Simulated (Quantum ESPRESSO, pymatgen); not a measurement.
## Which functional reproduces the cell of SnO (Romarchite)?

A determination of SnO (Romarchite) (doi:10.1016/0022-4596(81)90068-2, 1981; from the Crystallography Open Database) has the symmetry P4/nmm by its coordinates and, in the standard setting, a = 3.7986 Å, c = 4.8408 Å; the temperature isn't stated. Of 3 other database entries left by a screen for date, conditions and known doubts (one for each paper, copies merged, outliers from papers on other subjects dropped), 2 agree within 0.3 % on the edges; their volumes differ by +0.1 to +3.8 %. The database also has entries of this formula in Cmc2_1, which weren't examined. The calculations give a static lattice, without the thermal and zero-point expansion that the measured cell holds, so a cell somewhat smaller than measured can be the better one. The base settings aren't converged: a higher cutoff moves the PBE volume by -4.1 %. How near does each level of theory come, and at what cost?

Calculated with Quantum ESPRESSO 7.5; plane-wave DFT, scalar-relativistic, without spin-orbit coupling; levels PBE, PBEsol, LDA, vdW-DF-cx, rVV10 and PBE-D3(BJ), program as each step says.

## (1) The structure

It takes space group P4/nmm (No. 129, tetragonal). The conventional cell has a = 3.799 Å, b = 3.799 Å, c = 4.841 Å, α = 90.00°, β = 90.00°, γ = 90.00°. Nearest to Sn lie 4 O at 2.22 Å. Nearest to O lie 4 Sn at 2.22 Å. Farther neighbours and most contacts between anions are not listed.

## (2) PBE, the base run (Quantum ESPRESSO, GBRV 1.5 ultrasoft)

PBE is the base level; it sets the cell against which the other runs are read. The cutoff is 544 eV.

File pw.in:

```
&control
  calculation = 'vc-relax'
  pseudo_dir = './'
  outdir = './tmp'
  disk_io = 'none'
  tstress = .true.
  tprnfor = .true.
  forc_conv_thr = 3.89e-04
  etot_conv_thr = 1.0e-4
  nstep = 60
/
&system
  ibrav = 0
  nat = 4
  ntyp = 2
  ecutwfc = 40
  ecutrho = 240
  occupations = 'smearing'
  smearing = 'fd'
  degauss = 0.00367
/
&electrons
  conv_thr = 2.0e-08
  mixing_beta = 0.4
  electron_maxstep = 120
/
&ions
/
&cell
  press_conv_thr = 0.15
/
ATOMIC_SPECIES
  Sn 118.710 sn_pbe_v1.4.uspp.F.UPF
  O 15.999 o_pbe_v1.2.uspp.F.UPF
CELL_PARAMETERS angstrom
  3.79860000 0.00000000 0.00000000
  0.00000000 3.79860000 0.00000000
  0.00000000 0.00000000 4.84080000
ATOMIC_POSITIONS crystal
  Sn 0.50000000 0.00000000 0.23690000
  Sn 0.00000000 0.50000000 0.76310000
  O 0.00000000 0.00000000 0.00000000
  O 0.50000000 0.50000000 0.00000000
K_POINTS automatic
  7 7 6 0 0 0
```

The run is started by

```sh
$ OMP_NUM_THREADS=1 mpirun -n 4 pw.x -nk 4 -in pw.in > pw.x.log
```

The program printed:

```text
Program PWSCF v.7.5 starts

     This program is part of the open-source Quantum ESPRESSO suite
     for quantum simulation of materials; please cite
         "P. Giannozzi et al., J. Phys.:Condens. Matter 21 395502 (2009);
         "P. Giannozzi et al., J. Phys.:Condens. Matter 29 465901 (2017);
         "P. Giannozzi et al., J. Chem. Phys. 152 154105 (2020);
          URL
     in publications or presentations arising from this work. More details at

     Parallel version (MPI & OpenMP), running on       4 processor cores
     Number of MPI processes:                 4
     Threads/MPI process:                     1

     MPI processes distributed on     1 nodes
     13146 MiB available memory on the printing compute node when the environment starts

     Current dimensions of program PWSCF are:
     Max number of different atomic species (ntypx) = 10
     Max number of k-points (npk) =  40000
     Max angular momentum in pseudopotentials (lmaxx) =  4
     Message from routine setup:
     using ibrav=0 with symmetry is DISCOURAGED, use correct ibrav instead

     K-points division:     npool     =       4
     Subspace diagonalization in iterative solution of the eigenvalue problem:
     a serial algorithm will be used

     G-vector sticks info
     --------------------
     sticks:   dense  smooth     PW     G-vecs:    dense   smooth      PW
     Sum         981     665    193                29593    16149    2645

     Using Slab Decomposition

     bravais-lattice index     =            0
     lattice parameter (alat)  =       7.1783  a.u.
     unit-cell volume          =     471.3688 (a.u.)^3
     number of atoms/cell      =            4
     number of atomic types    =            2
     number of electrons       =        40.00
     number of Kohn-Sham states=           24
     kinetic-energy cutoff     =      40.0000  Ry
     charge density cutoff     =     240.0000  Ry
     scf convergence threshold =      2.0E-08
     mixing beta               =       0.4000
     number of iterations used =            8  plain     mixing
     energy convergence thresh.=      1.0E-04
     force convergence thresh. =      3.9E-04
     press convergence thresh. =      1.5E-01
     Exchange-correlation= SLA  PW   PBE  PBE
                           (   1   4   3   4   0   0   0)
     nstep                     =           60

     celldm(1)=   7.178314  celldm(2)=   0.000000  celldm(3)=   0.000000
     celldm(4)=   0.000000  celldm(5)=   0.000000  celldm(6)=   0.000000

     crystal axes: (cart. coord. in units of alat)
               a(1) = (   1.000000   0.000000   0.000000 )
               a(2) = (   0.000000   1.000000   0.000000 )
               a(3) = (   0.000000   0.000000   1.274364 )

     reciprocal axes: (cart. coord. in units 2 pi/alat)
               b(1) = (  1.000000  0.000000  0.000000 )
               b(2) = (  0.000000  1.000000  0.000000 )
               b(3) = (  0.000000  0.000000  0.784705 )

     PseudoPot. # 1 for Sn read from file:
     ./sn_pbe_v1.4.uspp.F.UPF
     Pseudo is Ultrasoft + core correction, Zval = 14.0
     Generated by new atomic code, or converted to UPF format
     Using radial grid of  891 points,  6 beta functions with:
                l(1) =   0
                l(2) =   0
                l(3) =   1
                l(4) =   1
                l(5) =   2
                l(6) =   2
     Q(r) pseudized with  8 coefficients,  rinner =    1.350   1.350   1.350
                                                       1.350   1.350

     PseudoPot. # 2 for O  read from file:
     ./o_pbe_v1.2.uspp.F.UPF
     Pseudo is Ultrasoft + core correction, Zval =  6.0
     Generated by new atomic code, or converted to UPF format
     Using radial grid of  737 points,  5 beta functions with:
                l(1) =   0
                l(2) =   0
                l(3) =   1
                l(4) =   1
[...]
Q(r) pseudized with  8 coefficients,  rinner =    0.900   0.900   0.900
                                                       0.900   0.900

     atomic species   valence    mass     pseudopotential
     Sn               14.00   118.71000     Sn( 1.00)
     O                 6.00    15.99900     O ( 1.00)

     16 Sym. Ops., with inversion, found ( 8 have fractional translation)

   Cartesian axes

     site n.     atom                  positions (alat units)
         1        Sn     tau(   1) = (   0.5000000   0.0000000   0.3018969  )
         2        Sn     tau(   2) = (   0.0000000   0.5000000   0.9724674  )
         3        O      tau(   3) = (   0.0000000   0.0000000   0.0000000  )
         4        O      tau(   4) = (   0.5000000   0.5000000   0.0000000  )

     number of k points=    40  Fermi-Dirac smearing, width (Ry)=  0.0037
     [... k-point list left out ...]

     Dense  grid:    29593 G-vectors     FFT dimensions: (  36,  36,  45)

     Smooth grid:    16149 G-vectors     FFT dimensions: (  30,  30,  40)

     Estimated max dynamical RAM per process >      54.96 MB

     Estimated total dynamical RAM >     198.18 MB

     Check: negative core charge=   -0.000003

     Initial potential from superposition of free atoms

     starting charge      37.9999, renormalised to      40.0000
[...]
Exchange-correlation= SLA  PW   PBE  PBE
                           (   1   4   3   4   0   0   0)

     celldm(1)=   7.178314  celldm(2)=   0.000000  celldm(3)=   0.000000
     celldm(4)=   0.000000  celldm(5)=   0.000000  celldm(6)=   0.000000

     crystal axes: (cart. coord. in units of alat)
               a(1) = (   1.018212   0.000000   0.000000 )
               a(2) = (   0.000000   1.018212   0.000000 )
               a(3) = (   0.000000   0.000000   1.317549 )

     reciprocal axes: (cart. coord. in units 2 pi/alat)
               b(1) = (  0.982113  0.000000  0.000000 )
               b(2) = (  0.000000  0.982113  0.000000 )
               b(3) = (  0.000000  0.000000  0.758985 )

     PseudoPot. # 1 for Sn read from file:
     ./sn_pbe_v1.4.uspp.F.UPF
     Pseudo is Ultrasoft + core correction, Zval = 14.0
     Generated by new atomic code, or converted to UPF format
     Using radial grid of  891 points,  6 beta functions with:
[...]
Q(r) pseudized with  8 coefficients,  rinner =    1.350   1.350   1.350
                                                       1.350   1.350

     PseudoPot. # 2 for O  read from file:
     ./o_pbe_v1.2.uspp.F.UPF
     Pseudo is Ultrasoft + core correction, Zval =  6.0
     Generated by new atomic code, or converted to UPF format
     Using radial grid of  737 points,  5 beta functions with:
                l(1) =   0
                l(2) =   0
                l(3) =   1
                l(4) =   1
                l(5) =   2
     Q(r) pseudized with  8 coefficients,  rinner =    0.900   0.900   0.900
                                                       0.900   0.900

     atomic species   valence    mass     pseudopotential
     Sn               14.00   118.71000     Sn( 1.00)
     O                 6.00    15.99900     O ( 1.00)

     16 Sym. Ops., with inversion, found ( 8 have fractional translation)

   Cartesian axes

     site n.     atom                  positions (alat units)
         1        Sn     tau(   1) = (   0.5091061   0.0000000   0.3051913  )
         2        Sn     tau(   2) = (   0.0000000   0.5091061   1.0123580  )
         3        O      tau(   3) = (   0.0000000   0.0000000   0.0000000  )
         4        O      tau(   4) = (   0.5091061   0.5091061  -0.0000000  )

     number of k points=    40  Fermi-Dirac smearing, width (Ry)=  0.0037
     [... k-point list left out ...]

     Dense  grid:    31695 G-vectors     FFT dimensions: (  40,  40,  48)

     Smooth grid:    17183 G-vectors     FFT dimensions: (  30,  30,  40)

     Estimated max dynamical RAM per process >      59.95 MB

     Estimated total dynamical RAM >     216.60 MB

     Check: negative core charge=   -0.000003

     Initial potential from superposition of free atoms

     starting charge      37.9999, renormalised to      40.0000
     Starting wfcs are   26 randomized atomic wfcs

[...]
per-process dynamical memory:    55.3 Mb

     Self-consistent Calculation

[...]
c_bands:  1 eigenvalues not converged
[...]
total energy              =    -383.15607713 Ry
[...]
iteration #  9     ecut=    40.00 Ry     beta= 0.40
     Davidson diagonalization with overlap
     ethr =  1.04E-09,  avg # of iterations =  2.6

     total cpu time spent up to now is      108.9 secs

     total energy              =    -383.15607721 Ry
     estimated scf accuracy    <       0.00000010 Ry

     iteration # 10     ecut=    40.00 Ry     beta= 0.40
     Davidson diagonalization with overlap
     ethr =  2.55E-10,  avg # of iterations =  4.5

     total cpu time spent up to now is      109.9 secs

     total energy              =    -383.15607727 Ry
     estimated scf accuracy    <       0.00000004 Ry

     iteration # 11     ecut=    40.00 Ry     beta= 0.40
     Davidson diagonalization with overlap
     ethr =  8.81E-11,  avg # of iterations =  2.0

     total cpu time spent up to now is      110.7 secs

     total energy              =    -383.15607727 Ry
     estimated scf accuracy    <          5.6E-09 Ry

     iteration # 12     ecut=    40.00 Ry     beta= 0.40
     Davidson diagonalization with overlap
     ethr =  1.41E-11,  avg # of iterations =  3.1

     total cpu time spent up to now is      111.6 secs

     total energy              =    -383.15607727 Ry
     estimated scf accuracy    <          7.7E-10 Ry

     iteration # 13     ecut=    40.00 Ry     beta= 0.40
     Davidson diagonalization with overlap
     ethr =  1.93E-12,  avg # of iterations =  3.0

     total cpu time spent up to now is      112.5 secs

     End of self-consistent calculation
     [... eigenvalues left out ...]
     the Fermi energy is     9.2412 ev

!    total energy              =    -383.15607728 Ry
     estimated scf accuracy    <          1.2E-11 Ry
     smearing contrib. (-TS)   =      -0.00000251 Ry
     internal energy E=F+TS    =    -383.15607477 Ry

     The total energy is F=E-TS. E is the sum of the following terms:
     one-electron contribution =    -163.10940406 Ry
     hartree contribution      =     109.28888557 Ry
     xc contribution           =    -100.66158808 Ry
     ewald contribution        =    -228.67396819 Ry

     convergence has been achieved in  13 iterations

     Forces acting on atoms (cartesian axes, Ry/au):

     atom    1 type  1   force =     0.00000000    0.00000000    0.00016327
     atom    2 type  1   force =     0.00000000    0.00000000   -0.00016327
     atom    3 type  2   force =     0.00000000    0.00000000    0.00000000
     atom    4 type  2   force =     0.00000000    0.00000000    0.00000000

     Total force =     0.000231     Total SCF correction =     0.000022

     Computing stress (Cartesian axis) and pressure

          total   stress  (Ry/bohr**3)                   (kbar)     P=        1.39
   0.00000625   0.00000000   0.00000000            0.92        0.00        0.00
   0.00000000   0.00000625   0.00000000            0.00        0.92        0.00
   0.00000000   0.00000000   0.00001589            0.00        0.00        2.34

     Message from routine punch:
     Nothing written, as per user request (disk_io='none')

     [... timings left out ...]
=------------------------------------------------------------------------------=
   JOB DONE.
=------------------------------------------------------------------------------=
```

Wall time 1.9 min (4 MPI ranks of Arm Neoverse V1, shared host); peak memory 0.38 GiB; 7.6 min of CPU time.

The steps of the relaxation:

```
step  energy less that of the first step (eV)  largest force (eV/Å)  volume (Å³)
   1                                   0.0000                0.5552        69.85
   2                                  -0.0425                0.0048        71.60
   3                                  -0.0494                0.2044        72.67
   4                                  -0.0516                0.1875        73.07
   5                                  -0.0535                0.1378        73.39
   6                                  -0.0551                0.0551        73.79
   7                                  -0.0558                0.0057        74.11
   8                                  -0.0564                0.0377        74.30
   9                                  -0.0572                0.0542        74.52
  10                                  -0.0580                0.0475        74.80
  11                                  -0.0582                0.0179        74.91
  12                                  -0.0583                0.0041        74.87
  13                                  -0.0615                0.0042        74.87
```

```csv
"conventional cell, symmetrised",before,after,change
a (Å),3.799,3.868,+1.8 %
b (Å),3.799,3.868,+1.8 %
c (Å),4.841,5.005,+3.4 %
volume (Å³/atom),17.46,18.72,+7.2 %
```

The atoms that moved most (Å, as changes of fractional coordinates times the final cell):

```
atom     dx     dy      dz  length
 Sn1  0.000  0.000  -0.026   0.026
 Sn2  0.000  0.000   0.026   0.026
```

Final coordinates:

```cif
data_structure
_symmetry_space_group_name_H-M 'P 1'
_symmetry_Int_Tables_number 1
_cell_length_a 3.8678
_cell_length_b 3.8678
_cell_length_c 5.0048
_cell_angle_alpha 90.000
_cell_angle_beta 90.000
_cell_angle_gamma 90.000
_cell_volume 74.87
loop_
_atom_site_label
_atom_site_type_symbol
_atom_site_fract_x
_atom_site_fract_y
_atom_site_fract_z
_atom_site_occupancy
Sn1 Sn 0.50000 0.00000 0.23164 1
Sn2 Sn 0.00000 0.50000 0.76836 1
O3 O 0.00000 0.00000 0.00000 1
O4 O 0.50000 0.50000 0.00000 1
```

Quantum ESPRESSO ends a cell relaxation with one calculation on a basis chosen anew, whose energy isn't comparable with those of the walk. The program keeps the symmetry of the start, so no distortion to lower symmetry was tested.

Conventional cell: a = 3.8678 Å (+1.82 %), c = 5.0048 Å (+3.39 %); volume 18.718 Å³ an atom.

PBE: volume error +7.2 %.

## (3) PBEsol

PBEsol was built with lattice constants of solids in mind.

pw.in: that of step 2 with these lines changed.

```diff
@@ -32,4 +32,4 @@
 ATOMIC_SPECIES
-  Sn 118.710 sn_pbe_v1.4.uspp.F.UPF
-  O 15.999 o_pbe_v1.2.uspp.F.UPF
+  Sn 118.710 sn_pbesol_v1.4.uspp.F.UPF
+  O 15.999 o_pbesol_v1.2.uspp.F.UPF
 CELL_PARAMETERS angstrom
```

The program printed:

```text
[banner, memory and clock lines left out]
Program PWSCF v.7.5 starts

          URL

     Message from routine setup:
     using ibrav=0 with symmetry is DISCOURAGED, use correct ibrav instead

     G-vector sticks info

     bravais-lattice index     =            0
     lattice parameter (alat)  =       7.1783  a.u.
     unit-cell volume          =     471.3688 (a.u.)^3
     number of atoms/cell      =            4
[...]
Total force =     0.000214     Total SCF correction =     0.000008

     Computing stress (Cartesian axis) and pressure

          total   stress  (Ry/bohr**3)                   (kbar)     P=        1.38
[...]
0.00000000   0.00000466   0.00000000            0.00        0.69        0.00
   0.00000000   0.00000000   0.00001885            0.00        0.00        2.77

     Message from routine punch:
     Nothing written, as per user request (disk_io='none')

     [... timings left out ...]
[key lines of the parts left out:]
!    total energy              =    -382.36870706 Ry
the Fermi energy is    10.2719 ev
convergence has been achieved in  14 iterations
```

Wall time 1.9 min (4 MPI ranks); peak memory 0.35 GiB; 7.5 min of CPU time.

Conventional cell: a = 3.8057 Å (+0.19 %), c = 4.7088 Å (-2.73 %); volume 17.050 Å³ an atom.

PBEsol: volume error -2.4 %, against +7.2 % for PBE; the edges move by 5.92 % at most.

## (4) LDA

LDA binds too strongly as a rule, so it should give a small cell.

pw.in: that of step 3 with these lines changed.

```diff
@@ -32,4 +32,4 @@
 ATOMIC_SPECIES
-  Sn 118.710 sn_pbesol_v1.4.uspp.F.UPF
-  O 15.999 o_pbesol_v1.2.uspp.F.UPF
+  Sn 118.710 sn_lda_v1.4.uspp.F.UPF
+  O 15.999 o_lda_v1.2.uspp.F.UPF
 CELL_PARAMETERS angstrom
```

The program printed:

```text
[banner, memory and clock lines left out]
Program PWSCF v.7.5 starts

          URL

     Message from routine setup:
     using ibrav=0 with symmetry is DISCOURAGED, use correct ibrav instead

     G-vector sticks info

     bravais-lattice index     =            0
     lattice parameter (alat)  =       7.1783  a.u.
     unit-cell volume          =     471.3688 (a.u.)^3
     number of atoms/cell      =            4
[...]
SCF correction compared to forces is large: reduce conv_thr to get better values

     Computing stress (Cartesian axis) and pressure

          total   stress  (Ry/bohr**3)                   (kbar)     P=        5.62
[...]
0.00000000   0.00002673   0.00000000            0.00        3.93        0.00
   0.00000000   0.00000000   0.00006124            0.00        0.00        9.01

     Message from routine punch:
     Nothing written, as per user request (disk_io='none')

     [... timings left out ...]
[key lines of the parts left out:]
!    total energy              =    -382.45511598 Ry
the Fermi energy is    10.8170 ev
convergence has been achieved in  13 iterations
```

It took 1.7 min on 4 MPI ranks; peak memory 0.35 GiB; 6.8 min of CPU time.

Conventional cell: a = 3.7651 Å (-0.88 %), c = 4.5647 Å (-5.70 %); volume 16.177 Å³ an atom.

The last calculation, on a fresh basis, leaves +0.56 GPa. That residue limits the comparison, and a cutoff test may show a larger error.

LDA: volume error -7.4 %, against +7.2 % for PBE; the edges move by 8.79 % at most.

[end of part 1 of 2]

[Logs are printed without paths, hosts, clocks, repeated set-up lines and the standing remarks that a program may print on its own settings, such as how far it seeks lower states.]

[Hosts, paths, dates, database ids (printed as entryN), source tags and the programs' standing remarks are cut or masked in the printed files.]

[Quantum ESPRESSO's closing line is left out.]
